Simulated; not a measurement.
# SrAl2 with a Sr vacancy: spectral function in the small cell's zone, part 2 of 2

Aim: the bands of SrAl2 with a Sr vacancy unfolded onto the small cell's zone, to see what the defect does to them.

DFT, r2SCAN, plane-wave PAW, default files, scalar-relativistic.

So far. Step 2 (The host crystal): At the Fermi level the DOS is 2.70 states/eV a cell.

## 4. Unfolding onto the small cell

The supercell folds the bands of 4 small cells together. Projecting each state on the small cell's wave vectors undoes that and gives the initial-state part of what angle-resolved photoemission maps, without matrix elements.

input.yaml reads:

```yaml
crystal:
  lattice:
    - [8.2574939318, 0.0, 0.0]
    - [0.0, 8.2574939318, 0.0]
    - [0.0, 0.0, 8.2574939318]
  atoms:
    - { symbol: Sr, position: [0.7348475081, 0.7651524919, 0.7651524919] }
    - { symbol: Sr, position: [0.2651524919, 0.2348475081, 0.7651524919] }
    - { symbol: Sr, position: [0.2651524919, 0.7651524919, 0.2348475081] }
    - { symbol: Sr, position: [0.7348475081, 0.2348475081, 0.2348475081] }
    - { symbol: Sr, position: [0.5, 0.5, 0.5] }
    - { symbol: Sr, position: [0.0, 0.0, 0.5] }
    - { symbol: Sr, position: [0.0, 0.5, 0.0] }
    - { symbol: Al, position: [0.3731267657, 0.3781053832, 0.1268732343] }
    - { symbol: Al, position: [0.8781053832, 0.8731267657, 0.1268732343] }
    - { symbol: Al, position: [0.8756220017, 0.3756220017, 0.6243779983] }
    - { symbol: Al, position: [0.3731267657, 0.8731267657, 0.6218946168] }
    - { symbol: Al, position: [0.3731267657, 0.1268732343, 0.3781053832] }
    - { symbol: Al, position: [0.8756220017, 0.6243779983, 0.3756220017] }
    - { symbol: Al, position: [0.8781053832, 0.1268732343, 0.8731267657] }
    - { symbol: Al, position: [0.3731267657, 0.6218946168, 0.8731267657] }
    - { symbol: Al, position: [0.1243779983, 0.3756220017, 0.3756220017] }
    - { symbol: Al, position: [0.6268732343, 0.8731267657, 0.3781053832] }
    - { symbol: Al, position: [0.6268732343, 0.3781053832, 0.8731267657] }
    - { symbol: Al, position: [0.1218946168, 0.8731267657, 0.8731267657] }
    - { symbol: Al, position: [0.1218946168, 0.1268732343, 0.1268732343] }
    - { symbol: Al, position: [0.6268732343, 0.6218946168, 0.1268732343] }
    - { symbol: Al, position: [0.6268732343, 0.1268732343, 0.6218946168] }
    - { symbol: Al, position: [0.1243779983, 0.6243779983, 0.6243779983] }
kpoints:
  mp_grid: { grid: [4, 4, 4] }
scf:
  occupations: { method: fermi_dirac, width: 0.05 }
  n_extra_bands: 28
hamiltonian:
  xc: r2scan
  pseudopotentials: { kind: paw }
output:
  forces: true
  stress: true
  dos:
    projected:
      site_lists:
        Sr1: [0, 1, 2, 3]
        Sr5: [4, 5, 6]
        Al8: [7, 8, 10, 11, 13, 14, 16, 17, 18, 19, 20, 21]
        Al10: [9, 12, 15, 22]
    de: 0.05
    e_range: [-30, 12]
    method: { smearing: { sigma: 0.1, scheme: gaussian } }
  eigenstates:
    kpoints:
      - [0.0, 0.0, 0.0]
      - [0.0, 0.1, 0.0]
      - [0.0, 0.2, 0.0]
      - [0.0, 0.3, 0.0]
      - [0.0, 0.4, 0.0]
      - [0.0, 0.5, 0.0]
      # [... 32 more points ...]
      - [0.25, 0.0, 0.0]
      - [0.125, 0.0, 0.0]
    e_range: [-9.0, 4.0]
    unfold: { supercell_matrix: [[-1, 1, 1], [1, -1, 1], [1, 1, -1]] }
```

Command:

```bash
dft run input.yaml --threads 4 --pin off --max-ram 12288MiB --backend cpu --events-out ev --progress --plain --runs-dir out
```

It took 60 s on 4 threads of Intel Xeon 6975P-C (Granite Rapids), shared host; peak memory 3.3 GiB.

This step gave:

| Property | Result |
| --- | --- |
| pressure | -0.7187 GPa |
| share of occupied states in no projected shell | 0.0221 of the occupied states in the window |
| DOS at the Fermi level | 15.84 states/eV/cell |

A(k,E), total over k along the path and E. Zero: Fermi level.

Values in eV⁻¹, 12 rows by 16 columns, each cell a mean:
```
1.08 2.05 2.55 0.95 1.40 2.78 1.92 2.18 1.48 1.12 1.68 1.72 0.75 1.93 2.97 1.10
0.82 0.74 0.69 2.29 2.48 0.96 1.07 1.09 0.99 0.83 1.08 1.62 2.85 2.15 0.92 2.44
0.40 0.17 1.11 3.26 2.27 1.56 1.32 0.68 0.21 0.39 0.21 1.35 1.64 0.94 1.45 2.72
0.12 1.10 2.31 0.63 1.05 1.72 1.47 1.33 0.41 0.12 1.23 1.30 0.58 1.05 0.84 0.84
2.15 2.47 0.52 0.11 0.24 1.12 1.82 2.20 2.43 2.01 2.17 1.64 1.72 2.11 2.42 0.15
3.55 1.77 1.06 0.91 1.28 0.99 0.96 1.40 2.78 3.67 1.40 0.37 0.52 0.79 0.58 1.28
1.78 1.93 2.13 1.62 0.89 0.52 0.65 1.12 1.74 1.86 2.40 2.40 1.52 0.35 0.14 0.92
0.71 0.54 0.49 1.20 1.45 1.30 1.12 0.83 0.90 0.71 0.48 0.32 0.93 1.48 1.69 1.48
0.04 0.54 0.40 0.06 0.07 0.17 0.25 0.77 0.12 0.04 0.55 0.29 0.07 0.13 0.11 0.06
0.03 0.04 0.58 0.56 0.24 0.64 0.85 0.20 0.03 0.03 0.06 0.66 0.88 0.83 0.34 0.21
0.04 0.05 0.31 1.26 1.60 1.19 0.74 0.09 0.04 0.04 0.05 0.32 0.85 0.97 1.50 1.64
0.65 0.84 0.63 0.06 0.04 0.05 0.22 0.85 0.76 0.65 0.83 0.64 0.15 0.07 0.04 0.04
```
Columns: k along the path (Å⁻¹) from 0 to 3.41 (not evenly spaced); rows upwards: E (eV) from -8.7 to 3.7.

Peaks of A(k,E) at the labelled points: for each region the eleven nearest the zero at most, each over 6 % of that point's highest, less those above the energy where the solved bands run out; weight and spread sum the levels within three half widths or 0.3 eV, so near peaks share levels. Peaks of the spectral function, the first 40 of 61 rows:

```tsv
point	weight on	E (eV)	A (1/eV)	weight near the peak	rms spread of levels (eV)
Γ	total	-3.5	4.21	1.046	0.013
Γ	total	-2.64	5.333	3.022	0.141
Γ	total	-2.34	7.932	3.018	0.141
Γ	total	-1.82	11.7	2.886	0.021
Γ	total	-1.12	7.696	1.912	0
Γ	total	1.66	4.098	1.077	0.031
Γ	total	3.2	4.299	1.077	0
X	total	-2.66	4.985	1.277	0.019
X	total	-2.36	1.961	0.994	0.141
X	total	-2.04	1.527	0.371	0.071
X	total	0.86	4.502	1.331	0.08
X	total	1.22	3.497	1.989	0.13
X	total	1.48	6.7	3.968	0.186
X	total	1.62	6.382	3.308	0.119
X	total	1.76	5.597	3.308	0.119
X	total	2.2	3.216	1.627	0.123
X	total	2.44	4.306	1.627	0.123
X	total	3.2	2.652	0.641	0
U	total	-1.6	0.544	0.096	0.042
U	total	-1.24	1.122	0.958	0.125
U	total	-0.94	2.979	0.799	0.073
U	total	-0.44	1.154	0.335	0.154
U	total	-0.1	4.373	1.721	0.078
U	total	0.02	4.128	1.721	0.078
U	total	0.54	0.927	0.229	0.148
U	total	0.92	3.488	0.872	0.031
U	total	1.5	3.807	0.917	0
U	total	1.92	0.627	0.148	0.121
U	total	2.18	0.509	0.148	0.121
K	total	-1.6	0.544	0.096	0.042
K	total	-1.24	1.122	0.958	0.125
K	total	-0.94	2.979	0.799	0.073
K	total	-0.44	1.154	0.335	0.154
K	total	-0.1	4.373	1.721	0.078
K	total	0.02	4.128	1.721	0.078
K	total	0.54	0.927	0.229	0.148
K	total	0.92	3.488	0.872	0.031
K	total	1.5	3.807	0.917	0
K	total	1.92	0.627	0.148	0.121
K	total	2.18	0.509	0.148	0.121
```

The DOS has structure finer than the step of the table below, so its rows give means over 1 eV, whole bins alone (the curve runs from -19.9 to 3.58 eV). Peaks (eV: height): total -18.0: 90.9, -17.8: 90.4, -1.0: 19.1, 3.3: 21.4; Al 3p -2.2: 10.3, -1.8: 12.3, -1.0: 16.3, 0.0: 12.1; Al 3s -8.0: 3.26, -7.4: 5.82, -6.2: 4.44, -3.4: 6.71; Sr 4d* 0.9: 2.99, 2.9: 11.3, 3.3: 12.2; Sr 5s 2.1: 1.51, 2.6: 2.13, 2.9: 2.21, 3.4: 1.84.

* holds the states left over by the projection beside any projected weight of its own. DOS against E, zero at the Fermi level; means over each step; values in states/eV/cell:

```tsv
E (eV)	total	Al 3p	Al 3s	Sr 4d*	Sr 5s	Sr 5p	Sr 4p
-19	1.4e-4	0	0	0	0	0	1.4e-4
-18	42.0	0.800	0.110	0	0.0811	0	41.0
-17	0.0138	9.1e-5	0	0	3.1e-6	0	0.0137
-16	0	0	0	0	0	0	0
-15	0	0	0	0	0	0	0
-14	0	0	0	0	0	0	0
-13	0	0	0	0	0	0	0
-12	0	0	0	0	0	0	0
-11	0	0	0	0	0	0	0
-10	0	0	0	0	0	0	0
-9	0.304	0.0214	0.190	5.8e-4	0.0906	0.00151	0
-8	4.22	1.09	2.48	0.0130	0.564	0.0791	0
-7	4.61	1.92	2.44	0.0247	0.126	0.102	0
-6	5.19	2.85	2.07	0.0397	0.179	0.0536	0
-5	1.74	1.04	0.604	0.0192	0.0654	0.0132	0
-4	10.5	5.61	3.82	0.171	0.672	0.188	0
-3	6.25	2.98	2.87	0.204	0.115	0.0767	0
-2	10.3	8.43	0.968	0.304	0.484	0.134	0
-1	12.4	10.3	0.913	0.797	0.277	0.135	0
0	11.3	7.97	1.60	1.46	0.263	0.0643	0
1	8.72	5.18	1.18	1.92	0.400	0.0358	0
2	10.7	3.72	1.97	3.79	1.21	0.0186	0
3	18.3	4.65	2.08	9.82	1.67	0.0227	0
```

Simulated valence spectra by photon energy, shown to 13 eV, since a deeper line would dwarf them at some energies; the 100 % can be that line's tail at the edge; this run's widths, added to any smearing of the DOS itself: Gaussian 0.35 eV, Lorentzian 0.1 eV plus 0.08 an eV of depth. Table of intensity by binding energy, zero at the Fermi level; values in % of the maximum within 13 eV:

```tsv
binding energy (eV)	21.2 eV	100 eV	1486.7 eV	8047.8 eV	9251.7 eV
-1	1.91	2.40	3.91	3.54	3.44
0	68.7	53.2	39.6	30.8	30.7
1	75.6	96.5	47.9	33.6	33.5
2	38.9	76.6	43.9	40.1	40.6
3	36.6	54.6	60.9	60.1	60.0
4	37.9	71.6	74.3	78.3	78.9
5	10.7	22.2	25.9	26.4	26.4
6	18.1	38.7	44.1	44.7	44.6
7	19.6	38.9	51.0	52.6	52.5
8	16.8	31.3	49.2	54.9	55.2
9	4.16	7.97	20.4	21.6	21.4
10	1.30	3.05	15.9	15.3	14.8
11	0.688	2.14	18.4	17.2	16.5
12	-	2.00	24.0	22.2	21.2
```

Maxima picked by a test of local sharpness, so broad peaks and shoulders can be missing; peaks within 0.45 eV of a curve's cut are left out. Valence peaks, by row:

```tsv
photon energy (eV)	binding energy (eV)	height (% of the maximum within 13 eV)	main shell	its share (%)
21.2	7.45	22.79	Al 3s	83.05
21.2	6.3	20.77	Al 3s	74.41
21.2	3.5	55.97	Al 3s	58.81
21.2	1.05	76.37	Sr 4d*	75.9
21.2	0.25	100	Sr 4d*	80.47
100	17.95	67.62	Sr 4p	95.53
100	7.45	43.56	Al 3s	68.13
100	6.3	44.04	Al 3s	55.01
100	3.6	92.62	Al 3s	55.24
100	1.8	80.47	Al 3p	82.82
100	1.1	100	Al 3p	85.57
100	0.35	80.34	Al 3p	73.77
1487	17.95	1306	Sr 4p	99.87
1487	7.5	60.83	Al 3s	78.71
1487	6.3	50.77	Al 3s	77.02
1487	3.55	100	Al 3s	83.38
1487	2	44.01	Al 3s	49.73
1487	1.1	49.3	Al 3s	40.59
1487	0.25	57.76	Al 3s	54.26
8048	17.95	1200	Sr 4p	99.85
8048	7.55	65.1	Al 3s	76.51
8048	6.3	51.67	Al 3s	79.3
8048	3.55	100	Al 3s	87.37
8048	2.1	40.7	Al 3s	57.7
8048	1.1	34.76	Al 3s	60.33
8048	0.25	44.95	Al 3s	73.07
9252	17.95	1143	Sr 4p	99.83
9252	7.55	65.25	Al 3s	76.16
9252	6.3	51.6	Al 3s	79.23
9252	3.55	100	Al 3s	87.17
9252	2.1	41.23	Al 3s	56.83
9252	1.1	34.66	Al 3s	60.36
9252	0.25	44.8	Al 3s	73.14
```

The intensity has structure finer than the step of the table below, so its rows give means over 0.5 eV, whole bins alone (the curve runs from -19.9 to 1.38 eV). Peaks (eV: height): Al K-beta -3.62: 49.5, -1.12: 99.9; Al L2,3 -7.53: 55.7, -3.52: 100.0, -0.23: 39.3.

Shapes are the site's partial DOS without matrix elements, which overweights lines from ligand s bands. Table of intensity by emission energy less the core level's binding energy, zero at the Fermi level; means over each step; values in % of the unpolarised maximum:

```tsv
emission energy less the core level's binding energy (eV)	Al K-beta	Al L2,3
-19.5	0.974	0.321
-19.0	1.53	0.500
-18.5	2.35	0.827
-18.0	2.84	1.05
-17.5	2.36	0.816
-17.0	1.58	0.531
-16.5	1.06	0.394
-16.0	0.790	0.344
-15.5	0.653	0.332
-15.0	0.586	0.343
-14.5	0.560	0.369
-14.0	0.561	0.408
-13.5	0.583	0.462
-13.0	0.624	0.534
-12.5	0.686	0.631
-12.0	0.772	0.764
-11.5	0.891	0.951
-11.0	1.06	1.23
-10.5	1.30	1.67
-10.0	1.67	2.45
-9.5	2.30	4.14
-9.0	3.56	9.09
-8.5	6.25	22.1
-8.0	11.0	40.4
-7.5	16.1	53.7
-7.0	18.8	44.5
-6.5	22.5	42.4
-6.0	22.8	37.1
-5.5	19.5	24.4
-5.0	19.4	18.1
-4.5	29.8	33.4
-4.0	43.8	65.5
-3.5	47.4	94.0
-3.0	38.4	55.6
-2.5	47.7	22.9
-2.0	75.6	23.6
-1.5	90.0	18.0
-1.0	95.3	20.8
-0.5	77.3	28.6
0.0	48.1	23.2
0.5	14.3	1.27
1.0	6.17	0.696
```

Sums over each group's atoms; left-over states aren't shared out by site. Site centres, by row:

```tsv
group	element	shell	occupied states	centre of occupied part (eV)	centre up to the window's top (eV)
Sr1	Sr	5s	1.588	-4.727	-0.7792
Sr1	Sr	4p	23.44	-17.95	-17.95
Sr1	Sr	5p	0.4605	-3.797	-3.189
Sr5	Sr	5s	1.227	-4.854	-0.8461
Sr5	Sr	4p	17.56	-17.92	-17.92
Sr5	Sr	5p	0.3607	-3.878	-3.303
Al8	Al	3s	13.15	-4.764	-3.051
Al8	Al	3p	29.65	-2.972	-1.568
Al10	Al	3s	4.33	-4.799	-3.023
Al10	Al	3p	9.969	-3.062	-1.672
```

Window up to 3.6 eV. Shell moments, by row:

```tsv
element	shell	occupied states an atom	centre of occupied part (eV)	rms width of occupied part (eV)	centre up to the window's top (eV)	rms width up to the window's top (eV)
Al	3s	1.093	-4.773	2.578	-3.044	3.735
Al	3p	2.476	-2.995	3.023	-1.594	3.352
Sr	5s	0.4021	-4.783	3.487	-0.8086	4.29
Sr	4p	5.857	-17.94	0.1529	-17.94	0.1529
Sr	5p	0.1173	-3.832	2.42	-3.239	2.845
Sr	4d*	0.328	-1.495	1.544	2.023	1.618
```

The broadened DOS, unweighted empty DOS by E, zero at the Fermi level; read off at these points:

E (eV), broadened DOS, unweighted empty DOS (states/eV/cell) and a bar:
```
    -0.93        0.0 
    -0.82        0.0 
    -0.72        0.0 
    -0.62        0.0 
    -0.53        0.1 
    -0.42        0.3 
    -0.33        0.8 #
    -0.23        1.7 ###
    -0.12        3.0 #####
    -0.03        4.7 #######
     0.17        7.5 ############
     0.28        8.3 #############
     0.38        8.7 ##############
     0.47        8.9 ##############
     0.57        9.2 ###############
     0.68        9.7 ################
     0.78       10.2 ################
     0.88       10.3 ################
     0.97        9.8 ################
     1.07        8.9 ##############
     1.18        8.0 #############
     1.27        7.4 ############
     1.38        7.4 ############
     1.48        7.6 ############
     1.57        8.1 #############
     1.68        8.7 ##############
     1.77        9.4 ###############
     1.88       10.2 ################
     2.08       11.6 ###################
     2.17       12.1 ###################
     2.27       12.7 ####################
     2.38       13.6 ######################
     2.48       14.8 ########################
     2.58       16.3 ##########################
     2.67       17.5 ############################
     2.77       18.4 #############################
     2.88       18.7 ##############################
     2.98       18.6 ##############################
```

Recipe: projected DOS times atomic cross section and asymmetry factor (linear light, 0° from the polarisation), occupied states only, Fermi edge at 20 K, a Lorentzian width of 0.1 eV growing by 0.08 eV per eV of binding energy, and a resolution of 0.35 eV. Curves are cut 10 eV under the photon energy, above any shell that the free atom's threshold puts out of reach, or at the lower edge of the window: 11.2 eV at 21.2 eV, 19.9 eV at 100 eV, 19.9 eV at 1486.7 eV, 19.9 eV at 8047.8 eV and 19.9 eV at 9251.7 eV. A star in tables and legends marks shells that hold the states left over by the projection (2.2 % of the filled ones), a stand-in for orbitals that the files don't project on. Matrix elements of the solid and inelastic losses aren't modelled, nor non-dipole terms, which matter above 3 keV.

How the area divides among the shells (%):

```tsv
shell	21.2 eV	100 eV	1486.7 eV	8047.8 eV	9251.7 eV
Al 3s	39.0	30.0	8.7	9.8	10.2
Al 3p	9.9	43.9	1.4	0.2	0.2
Sr 5s	1.2	1.0	0.6	1.9	2.2
Sr 4p	0.0	24.6	88.6	87.9	87.3
Sr 4d*	49.0	0.5	0.6	0.1	0.1
```

States with weight above 0.08 nearest the zero at Γ of the zone, within the window kept, -8.7 to 3.9 eV (levels that the program groups as degenerate share a row):

```tsv
E (eV)	weight, total
-8.73	0.99
-3.50	1.00
-2.64	1.17
-2.35	1.85
-1.82	2.86
-1.11	1.91
1.67	0.95
2.20	0.10
3.20	1.08
```

States with weight above 0.08 nearest the zero at X of the zone, within the window kept, -8.7 to 3.9 eV (levels that the program groups as degenerate share a row):

```tsv
E (eV)	weight, total
-2.35	0.38
-2.04	0.32
0.68	0.33
0.86	1.00
1.21	0.66
1.48	1.00
1.50	0.33
1.63	0.98
1.77	0.98
2.20	0.64
```

The largest force component on a free atom is 0.027 eV/Å, so the atoms are at rest for these settings too. At the Fermi level the DOS is 15.84 states/eV a cell, and on the broadened curves Al 3p holds 70 % of the total there.

## 5. Another try

In this try the input is made faulty on purpose, to show what that does.

This step: DFT, r2SCAN, plane-wave PAW, default files, scalar-relativistic; changed: magnetization = {"spin_polarized": true, "spin_orbit": true}, hamiltonian.pseudopotentials = {"kind": "nc"}, scf.max_iter = 80.

input.yaml: that of step 4 with these lines changed.

```diff
@@ -34,5 +34,6 @@
   n_extra_bands: 28
+  max_iter: 80
 hamiltonian:
   xc: r2scan
-  pseudopotentials: { kind: paw }
+  pseudopotentials: { kind: nc }
 output:
@@ -40,12 +41,2 @@
   stress: true
-  dos:
-    projected:
-      site_lists:
-        Sr1: [0, 1, 2, 3]
-        Sr5: [4, 5, 6]
-        Al8: [7, 8, 10, 11, 13, 14, 16, 17, 18, 19, 20, 21]
-        Al10: [9, 12, 15, 22]
-    de: 0.05
-    e_range: [-30, 12]
-    method: { smearing: { sigma: 0.1, scheme: gaussian } }
   eigenstates:
@@ -53,11 +44,14 @@
       - [0.0, 0.0, 0.0]
-      - [0.0, 0.1, 0.0]
-      - [0.0, 0.2, 0.0]
-      - [0.0, 0.3, 0.0]
-      - [0.0, 0.4, 0.0]
+      - [0.0, 0.25, 0.0]
       - [0.0, 0.5, 0.0]
-      # [... 32 more points ...]
+      - [0.0, -0.25, 0.0]
+      - [0.125, 0.0, 0.125]
+      - [0.25, 0.0, 0.25]
+      # [... 10 more points ...]
+      - [0.5, 0.0, 0.0]
       - [0.25, 0.0, 0.0]
-      - [0.125, 0.0, 0.0]
     e_range: [-9.0, 4.0]
     unfold: { supercell_matrix: [[-1, 1, 1], [1, -1, 1], [1, 1, -1]] }
+magnetization:
+  spin_polarized: true
+  spin_orbit: true
```

It took 0.02 s on 4 threads; peak memory 0.043 GiB.

The program refused the input before any cycle.

The program's message: “Error: 2 input errors — fix all and re-run”

The change that led to it: magnetization and hamiltonian.pseudopotentials = {"kind": "nc"}.

## 6. Outcome

| Item | Value |
| --- | --- |
| least gap of the main run, on its meshes and path | under 0.05 eV or none |
| weight of the stored levels near the edges (6 eV each way at most) held by levels of under half a state | 38 %, in 22.8 levels a point |
| strongest listed peak within 13 eV of the zero, at 1486.7 eV | 3.5 eV binding, mostly Al 3s |
| strongest listed peak within 13 eV of the zero, at 21.2 eV | 0.2 eV binding, mostly Sr 4d* |

**Reading.** In SrAl2 with a Sr vacancy, 44 % of the unfolded weight of the stored levels near the edges (6 eV each way at most) lies in levels of weight 0.8 or more, which follow one band of the small cell, and 38 % in levels under 0.5 (counting the strongest levels, 40 or so a point); close or degenerate levels can share a band's weight without a visible splitting, and the cell has no clear gap on its mesh. At 21.2 eV the valence spectrum has its highest listed peaks within 10.8 eV at 0.2 eV (Sr 4d*), 1.1 eV (Sr 4d*) and 3.5 eV (Al 3s). At 1486.7 eV the valence spectrum has its highest listed peaks within 13 eV at 0.2 eV (Al 3s), 1.1 eV (mixed, Al 3s leading), 3.5 eV (Al 3s), 6.3 eV (Al 3s) and 7.5 eV (Al 3s), and the deeper Sr 4p line at 17.9 eV is higher still (without the spin–orbit splitting that a measurement shows). The shell named is the one with most of the intensity, cross sections included, not always the one with most states there. The structure comes from a computed Materials Project entry, not from a measurement. Point labels of the unfolded spectra are those of the small cell's ideal zone; band tables of other cells use their own zones, and a strained cell shifts the points a little. One cell of 23 atoms and one direction of each star were sampled; over many such cells the split levels would merge into broadened bands.

[Logs are printed without paths, hosts, clocks, repeated set-up lines and the standing remarks that a program may print on its own settings, such as how far it seeks lower states.]

[Hosts, paths, dates, database ids (printed as entryN), source tags and the programs' standing remarks are cut or masked in the printed files.]

[Maps of the electrostatic potential energy from the program leave out the sawtooth potential of an applied field or a dipole correction, so their vacuum need not be flat; work functions include it.]
